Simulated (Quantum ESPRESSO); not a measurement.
# CdSe: band edges, effective masses and transport, part 3 of 5

Wanted: the gap, valleys, effective masses and constant-relaxation-time transport of CdSe.

Quantum ESPRESSO 7.5; DFT LDA, scalar-relativistic, plane waves, GBRV ultrasoft pseudopotentials.

So far, gap on the ground-state mesh (eV): step 2 (a first look on a coarse mesh) 0.242; step 3 (relaxing the structure) 0.365. The relaxed cell has a = 6.015 Å (conventional setting).

**4. Ground state**

The self-consistent density of the unstrained cell, on which its band runs build.

The input, scf.in:

```
&CONTROL
  calculation = 'scf'
  prefix      = 'x'
  outdir      = './tmp'
  pseudo_dir  = './pseudo'
  tprnfor     = .true.
  tstress     = .true.
/
&SYSTEM
  ibrav       = 0
  nat         = 2
  ntyp        = 2
  ecutwfc     = 40.0
  ecutrho     = 240.0
  occupations = 'smearing'
  smearing    = 'gaussian'
  degauss     = 0.002
/
&ELECTRONS
  conv_thr         = 1.0d-12
  mixing_beta      = 0.7
  electron_maxstep = 100
/
ATOMIC_SPECIES
 Cd    112.4140  Cd.upf
 Se     78.9710  Se.upf
CELL_PARAMETERS angstrom
     0.000000000    3.007511480    3.007511480
     3.007511480    0.000000000    3.007511480
     3.007511480    3.007511480    0.000000000
ATOMIC_POSITIONS crystal
 Cd     0.000000000   0.000000000   0.000000000
 Se     0.750000000   0.750000000   0.750000000
K_POINTS automatic
 10 10 10 0 0 0
```

The run is started by

```console
$ OMP_NUM_THREADS=1 mpirun -n 4 pw.x -nk 4 -in scf.in > scf.out
```

The program printed:

```text
[banner, memory and clock lines left out]
Program PWSCF v.7.5

     Message from routine setup:
     using ibrav=0 with symmetry is DISCOURAGED, use correct ibrav instead

     G-vector sticks info

     bravais-lattice index     =            0
     lattice parameter (alat)  =       8.0375  a.u.
     unit-cell volume          =     367.1542 (a.u.)^3
     number of atoms/cell      =            2
     number of atomic types    =            2
     number of electrons       =        18.00
     number of Kohn-Sham states=           13
     kinetic-energy cutoff     =      40.0000  Ry
     charge density cutoff     =     240.0000  Ry
     scf convergence threshold =      1.0E-12
     mixing beta               =       0.7000
     number of iterations used =            8  plain     mixing
     Exchange-correlation= SLA  PZ   NOGX NOGC
                           (   1   1   0   0   0   0   0)

     celldm(1)=   8.037503  celldm(2)=   0.000000  celldm(3)=   0.000000
     celldm(4)=   0.000000  celldm(5)=   0.000000  celldm(6)=   0.000000

     crystal axes: (cart. coord. in units of alat)
               a(1) = (   0.000000   0.707107   0.707107 )
               a(2) = (   0.707107   0.000000   0.707107 )
               a(3) = (   0.707107   0.707107   0.000000 )

     reciprocal axes: (cart. coord. in units 2 pi/alat)
               b(1) = ( -0.707107  0.707107  0.707107 )
               b(2) = (  0.707107 -0.707107  0.707107 )
               b(3) = (  0.707107  0.707107 -0.707107 )

     PseudoPot. # 1 for Cd read from file:
     ./pseudo/Cd.upf
     Pseudo is Ultrasoft + core correction, Zval = 12.0
     Using radial grid of  889 points,  6 beta functions with:
                l(1) =   0
                l(2) =   0
                l(3) =   1
                l(4) =   1
                l(5) =   2
                l(6) =   2
     Q(r) pseudized with  6 coefficients,  rinner =    1.000   1.000   1.000
                                                       1.000   1.000

     PseudoPot. # 2 for Se read from file:
     ./pseudo/Se.upf
     Pseudo is Ultrasoft + core correction, Zval =  6.0
     Using radial grid of  877 points,  6 beta functions with:
                l(1) =   0
                l(2) =   0
                l(3) =   1
                l(4) =   1
                l(5) =   2
                l(6) =   2
     Q(r) pseudized with  8 coefficients,  rinner =    1.300   1.300   1.300
                                                       1.300   1.300

     atomic species   valence    mass     pseudopotential
     Cd               12.00   112.41400     Cd( 1.00)
     Se                6.00    78.97100     Se( 1.00)

     24 Sym. Ops. (no inversion) found

   Cartesian axes

     site n.     atom                  positions (alat units)
         1        Cd     tau(   1) = (   0.0000000   0.0000000   0.0000000  )
         2        Se     tau(   2) = (   1.0606602   1.0606602   1.0606602  )

     number of k points=    47  Gaussian smearing, width (Ry)=  0.0020
                       cart. coord. in units 2pi/alat
        k(    1) = (   0.0000000   0.0000000   0.0000000), wk =   0.0020000
        k(    2) = (   0.0707107   0.0707107  -0.0707107), wk =   0.0160000
        k(    3) = (   0.1414214   0.1414214  -0.1414214), wk =   0.0160000
        k(    4) = (   0.2121320   0.2121320  -0.2121320), wk =   0.0160000
        k(    5) = (   0.2828427   0.2828427  -0.2828427), wk =   0.0160000
        k(    6) = (  -0.3535534  -0.3535534   0.3535534), wk =   0.0080000
        k(    7) = (   0.1414214  -0.0000000   0.0000000), wk =   0.0120000
        k(    8) = (   0.2121320   0.0707107  -0.0707107), wk =   0.0480000
        k(    9) = (   0.2828427   0.1414214  -0.1414214), wk =   0.0480000
        k(   10) = (   0.3535534   0.2121320  -0.2121320), wk =   0.0480000
        k(   11) = (  -0.2828427  -0.4242641   0.4242641), wk =   0.0480000
        k(   12) = (  -0.2121320  -0.3535534   0.3535534), wk =   0.0480000
        k(   13) = (  -0.1414214  -0.2828427   0.2828427), wk =   0.0480000
        k(   14) = (  -0.0707107  -0.2121320   0.2121320), wk =   0.0480000
        k(   15) = (   0.0000000  -0.1414214   0.1414214), wk =   0.0240000
        k(   16) = (   0.2828427  -0.0000000   0.0000000), wk =   0.0120000
[...]
k(   40) = (   0.0000000  -0.2828427   0.4242641), wk =   0.0480000
        k(   41) = (  -0.1414214  -0.5656854   0.7071068), wk =   0.0480000
        k(   42) = (  -0.0707107  -0.4949747   0.6363961), wk =   0.0960000
        k(   43) = (   0.0000000  -0.4242641   0.5656854), wk =   0.0480000
        k(   44) = (  -0.7071068   0.1414214   0.0000000), wk =   0.0240000
        k(   45) = (  -0.1414214  -0.4242641   0.7071068), wk =   0.0480000
        k(   46) = (  -0.0707107  -0.3535534   0.6363961), wk =   0.0480000
        k(   47) = (  -0.7071068   0.2828427   0.0000000), wk =   0.0240000

     Dense  grid:    23049 G-vectors     FFT dimensions: (  40,  40,  40)

     Smooth grid:    12507 G-vectors     FFT dimensions: (  36,  36,  36)

     Check: negative core charge=   -0.000001

     Initial potential from superposition of free atoms

     starting charge      17.4999, renormalised to      18.0000

     negative rho (up, down):  2.197E-02 0.000E+00
     Starting wfcs are   13 randomized atomic wfcs

     per-process dynamical memory:    34.9 Mb

     Self-consistent Calculation

     iteration #  1     ecut=    40.00 Ry     beta= 0.70
     Davidson diagonalization with overlap
     ethr =  1.00E-02,  avg # of iterations =  3.6

     Threshold (ethr) on eigenvalues was too large:
     Diagonalizing with lowered threshold

     Davidson diagonalization with overlap
     ethr =  4.94E-04,  avg # of iterations =  1.7

     negative rho (up, down):  2.112E-02 0.000E+00

     total energy              =    -157.74713972 Ry
     estimated scf accuracy    <       0.08878002 Ry

     iteration #  2     ecut=    40.00 Ry     beta= 0.70
     Davidson diagonalization with overlap
     ethr =  4.93E-04,  avg # of iterations =  2.1

     negative rho (up, down):  2.173E-02 0.000E+00

     total energy              =    -157.77680901 Ry
     estimated scf accuracy    <       0.04670768 Ry

     iteration #  3     ecut=    40.00 Ry     beta= 0.70
     Davidson diagonalization with overlap
     ethr =  2.59E-04,  avg # of iterations =  2.1

     negative rho (up, down):  2.187E-02 0.000E+00

     total energy              =    -157.78627218 Ry
     estimated scf accuracy    <       0.00039811 Ry

     iteration #  4     ecut=    40.00 Ry     beta= 0.70
[...]
negative rho (up, down):  2.192E-02 0.000E+00

     End of self-consistent calculation

          k = 0.0000 0.0000 0.0000 (  1471 PWs)   bands (ev):

    -7.4741  -2.6135  -2.6135  -2.6135  -2.1940  -2.1940   5.4274   5.4274
     5.4274   5.7921  11.1985  11.1985  11.1985

          k = 0.0707 0.0707-0.0707 (  1543 PWs)   bands (ev):

    -7.4352  -2.6012  -2.6012  -2.5842  -2.1953  -2.1953   4.4027   5.3353
     5.3353   6.6611  11.0267  11.3431  11.3431

          k = 0.1414 0.1414-0.1414 (  1552 PWs)   bands (ev):

    -7.3323  -2.5703  -2.5703  -2.4831  -2.1951  -2.1951   3.1708   5.1109
     5.1109   7.3622  11.0167  11.6396  11.6396

          k = 0.2121 0.2121-0.2121 (  1561 PWs)   bands (ev):

    -7.2028  -2.5372  -2.5372  -2.2896  -2.1879  -2.1879   2.0082   4.8589
     4.8589   7.6193  11.5845  11.8045  11.8045

          k = 0.2828 0.2828-0.2828 (  1586 PWs)   bands (ev):

    -7.0968  -2.5163  -2.5163  -2.1749  -2.1749  -2.0293   1.0930   4.6701
     4.6701   7.6298  11.7861  11.7861  12.3562

          k =-0.3536-0.3536 0.3536 (  1568 PWs)   bands (ev):

    -7.0560  -2.5097  -2.5097  -2.1680  -2.1680  -1.8806   0.7130   4.6009
     4.6009   7.6121  11.7537  11.7537  12.6832

          k = 0.1414-0.0000 0.0000 (  1547 PWs)   bands (ev):

    -7.4223  -2.5896  -2.5896  -2.5893  -2.2035  -2.1881   4.3551   5.1766
     5.1766   6.9391  10.6821  11.5447  11.5447

          k = 0.2121 0.0707-0.0707 (  1545 PWs)   bands (ev):

    -7.3408  -2.5707  -2.5579  -2.5137  -2.2094  -2.1823   3.4507   4.9104
     4.9739   7.6173  10.4381  11.8150  11.9185

          k = 0.2828 0.1414-0.1414 (  1571 PWs)   bands (ev):

    -7.2202  -2.5408  -2.5224  -2.3593  -2.1989  -2.1748   2.3584   4.6519
     4.6954   8.0352  10.7411  11.8593  12.1691

          k = 0.3536 0.2121-0.2121 (  1572 PWs)   bands (ev):

    -7.1065  -2.5157  -2.4987  -2.2226  -2.1664  -2.0739   1.3913   4.4017
     4.4885   8.1197  11.2011  12.1322  12.1536

          k =-0.2828-0.4243 0.4243 (  1556 PWs)   bands (ev):

    -7.0440  -2.5031  -2.4912  -2.1897  -2.1662  -1.8744   0.8222   4.1898
     4.4667   8.1068  11.2657  12.0315  12.7822

          k =-0.2121-0.3536 0.3536 (  1560 PWs)   bands (ev):

    -7.0575  -2.5017  -2.4983  -2.1809  -2.1802  -1.9234   0.9480   4.1191
     4.5919   8.1127  11.3626  11.9482  12.6198

          k =-0.1414-0.2828 0.2828 (  1568 PWs)   bands (ev):

    -7.1416  -2.5202  -2.5123  -2.2243  -2.1987  -2.1306   1.6850   4.2167
     4.8281   8.1065  11.4748  11.8263  11.8923

          k =-0.0707-0.2121 0.2121 (  1565 PWs)   bands (ev):

    -7.2632  -2.5543  -2.5375  -2.4102  -2.2074  -2.1770   2.7037   4.4849
     5.1003   7.8954  10.9212  11.7220  11.8174

          k = 0.0000-0.1414 0.1414 (  1550 PWs)   bands (ev):

    -7.3750  -2.5869  -2.5719  -2.5370  -2.2038  -2.1881   3.7178   4.9096
     5.3030   7.2916  10.7968  11.4473  11.7133

          k = 0.2828-0.0000 0.0000 (  1559 PWs)   bands (ev):

    -7.2856  -2.5228  -2.5228  -2.5111  -2.2180  -2.1716   3.2264   4.6032
     4.6032   8.1557   9.8047  12.4252  12.4252

          k = 0.3536 0.0707-0.0707 (  1568 PWs)   bands (ev):

[...]
k = 0.4243 0.1414-0.1414 (  1573 PWs)   bands (ev):

[...]
k =-0.2121-0.4950 0.4950 (  1571 PWs)   bands (ev):

[...]
k =-0.1414-0.4243 0.4243 (  1560 PWs)   bands (ev):

[...]
k =-0.0707-0.3536 0.3536 (  1562 PWs)   bands (ev):

[...]
k = 0.0000-0.2828 0.2828 (  1558 PWs)   bands (ev):

[...]
k = 0.4243 0.0000-0.0000 (  1572 PWs)   bands (ev):

[...]
k = 0.4950 0.0707-0.0707 (  1571 PWs)   bands (ev):

[...]
k =-0.1414-0.5657 0.5657 (  1570 PWs)   bands (ev):

[...]
k =-0.0707-0.4950 0.4950 (  1565 PWs)   bands (ev):

[...]
k =-0.0000-0.4243 0.4243 (  1564 PWs)   bands (ev):

[...]
k = 0.5657-0.0000 0.0000 (  1584 PWs)   bands (ev):

[...]
k =-0.0707-0.6364 0.6364 (  1580 PWs)   bands (ev):

[...]
k = 0.0000-0.5657 0.5657 (  1596 PWs)   bands (ev):

[...]
k =-0.7071 0.0000 0.0000 (  1588 PWs)   bands (ev):

[...]
k = 0.2828 0.1414 0.0000 (  1562 PWs)   bands (ev):

[...]
k = 0.3536 0.2121-0.0707 (  1569 PWs)   bands (ev):

[...]
k =-0.2828-0.4243 0.5657 (  1570 PWs)   bands (ev):

[...]
k =-0.2121-0.3536 0.4950 (  1566 PWs)   bands (ev):

[...]
k = 0.4243 0.1414-0.0000 (  1567 PWs)   bands (ev):

[...]
k =-0.2121-0.4950 0.6364 (  1572 PWs)   bands (ev):

[...]
k =-0.1414-0.4243 0.5657 (  1565 PWs)   bands (ev):

[...]
k =-0.0707-0.3536 0.4950 (  1567 PWs)   bands (ev):

[...]
k = 0.0000-0.2828 0.4243 (  1568 PWs)   bands (ev):

    -7.0476  -2.4710  -2.4627  -2.2513  -2.1805  -1.9741   1.5611   3.1944
     4.3417   9.3272  10.7242  11.3304  13.1916

          k =-0.1414-0.5657 0.7071 (  1573 PWs)   bands (ev):

    -6.9717  -2.4198  -2.3826  -2.3171  -2.1440  -1.8877   1.3602   3.3322
     3.5431   8.9503   9.4741  12.8945  14.7264

          k =-0.0707-0.4950 0.6364 (  1572 PWs)   bands (ev):

    -6.9376  -2.4259  -2.3774  -2.2789  -2.1584  -1.7412   1.1614   2.9239
     3.4843   9.2306  10.1061  12.7564  13.9695

          k = 0.0000-0.4243 0.5657 (  1569 PWs)   bands (ev):

    -6.9425  -2.4412  -2.3914  -2.2448  -2.1801  -1.7040   1.1497   2.6698
     3.6938   9.4576  10.7752  12.3901  13.5099

          k =-0.7071 0.1414 0.0000 (  1580 PWs)   bands (ev):

    -6.9244  -2.4155  -2.3509  -2.2994  -2.1417  -1.7619   1.1038   3.2453
     3.2595   8.8070   9.4452  13.9456  14.2432

          k =-0.1414-0.4243 0.7071 (  1562 PWs)   bands (ev):

    -6.9586  -2.4273  -2.4157  -2.2552  -2.1736  -1.7685   1.2393   2.9129
     3.5846  10.0150  10.2468  11.5827  14.0206

          k =-0.0707-0.3536 0.6364 (  1578 PWs)   bands (ev):

    -6.9377  -2.4280  -2.4011  -2.2349  -2.1891  -1.6933   1.1524   2.8028
     3.4112  10.1387  10.5671  11.7281  13.3084

          k =-0.7071 0.2828 0.0000 (  1584 PWs)   bands (ev):

    -6.9250  -2.4136  -2.3919  -2.2501  -2.1786  -1.6808   1.1493   3.0215
     3.0447  10.0439  10.2560  12.2819  13.0457

     the Fermi energy is     5.5542 ev

!    total energy              =    -157.78648377 Ry
     estimated scf accuracy    <          1.5E-13 Ry
     smearing contrib. (-TS)   =      -0.00000000 Ry
     internal energy E=F+TS    =    -157.78648377 Ry

     The total energy is F=E-TS. E is the sum of the following terms:
     one-electron contribution =     -39.93343109 Ry
     hartree contribution      =      33.21139264 Ry
     xc contribution           =     -68.30074575 Ry
     ewald contribution        =     -82.76369956 Ry

     convergence has been achieved in  15 iterations

     negative rho (up, down):  2.192E-02 0.000E+00

     Forces acting on atoms (cartesian axes, Ry/au):

     atom    1 type  1   force =     0.00000000    0.00000000   -0.00000000
     atom    2 type  2   force =    -0.00000000   -0.00000000    0.00000000

     Total force =     0.000000     Total SCF correction =     0.000000

     Computing stress (Cartesian axis) and pressure

     negative rho (up, down):  2.192E-02 0.000E+00
          total   stress  (Ry/bohr**3)                   (kbar)     P=       -1.40
  -0.00000951   0.00000000   0.00000000           -1.40        0.00        0.00
   0.00000000  -0.00000951   0.00000000            0.00       -1.40        0.00
   0.00000000   0.00000000  -0.00000951            0.00        0.00       -1.40

     XML data file, charge density, pseudopotentials, collected wavefunctions
```

It took 11 s on 4 MPI ranks of Arm Neoverse V1, shared host; peak memory 0.09 GiB.

At this level the gap is 0.36 eV on the k-mesh of the self-consistent run, which can miss the band edges.

(Continued in part 4 of 5.)

[Launcher and loader lines and one remark on files are left out of these logs.]

[Logs are printed without paths, hosts, clocks, repeated set-up lines and the standing remarks that a program may print on its own settings, such as how far it seeks lower states.]

[Hosts, paths, dates, database ids (printed as entryN), source tags and the programs' standing remarks are cut or masked in the printed files.]
